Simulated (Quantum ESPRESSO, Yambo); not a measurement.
SiC (F-43m), treated twice.

```cif
data_structure
_symmetry_space_group_name_H-M 'P 1'
_symmetry_Int_Tables_number 1
_cell_length_a 3.0816
_cell_length_b 3.0816
_cell_length_c 3.0816
_cell_angle_alpha 60.000
_cell_angle_beta 60.000
_cell_angle_gamma 60.000
_cell_volume 20.69
loop_
_atom_site_label
_atom_site_type_symbol
_atom_site_fract_x
_atom_site_fract_y
_atom_site_fract_z
_atom_site_occupancy
Si1 Si 0.00000 0.00000 0.00000 1
C2 C 0.25000 0.25000 0.25000 1
```

The cell and positions come from the Crystallography Open Database and are kept as given unless a step says otherwise.

The first (Yambo, G0W0 on PBE, norm-conserving files, 6×6×6 mesh, 58 bands, screening to 142.9 eV, Godby-Needs plasmon pole) moved the gap on the mesh from 1.36 eV to 2.01 eV.

Question: What gap does the second give (Yambo, G0W0 on PBE, norm-conserving files, 6×6×6 mesh, 136 bands, screening to 217.7 eV, Godby-Needs plasmon pole)?

2.13 eV, that is +0.13 eV from the first. More bands and a higher cutoff deepen the correlation part, unequally for the two edges.

In the G0W0 run levels were corrected at 2 k points alone, so a gap called «on the mesh» is the least over those, and an edge elsewhere would be missed.

Measured cost of this study's runs, whether or not they are used above (PBE, SiC, 2 atoms, cutoff 74 Ry), all on 8 MPI ranks of Intel Xeon 6975P-C (Granite Rapids), shared host:

| program | run | k-mesh | bands | wall time |
| --- | --- | --- | --- | --- |
| Quantum ESPRESSO's pw.x | SCF | 8×8×8 | – | 2.1 s |
| Quantum ESPRESSO's pw.x | states at fixed density | 6×6×6 | 136 | 3 s |

Each time is that of one step. Some steps read the files of earlier runs, which need not all be listed here.

[Paths, hosts, dates, memory and timing lines, banners, echoed tables and standing remarks are left out of the program output.]

[Logs are printed without paths, hosts, clocks, repeated set-up lines and the standing remarks that a program may print on its own settings, such as how far it seeks lower states.]

[Runs of the session that timed out or met a known fault of the program may be left out.]

[Hosts, paths, dates, database ids (printed as entryN), source tags and the programs' standing remarks are cut or masked in the printed files.]

[This study's Quantum ESPRESSO runs used version 7.5.]
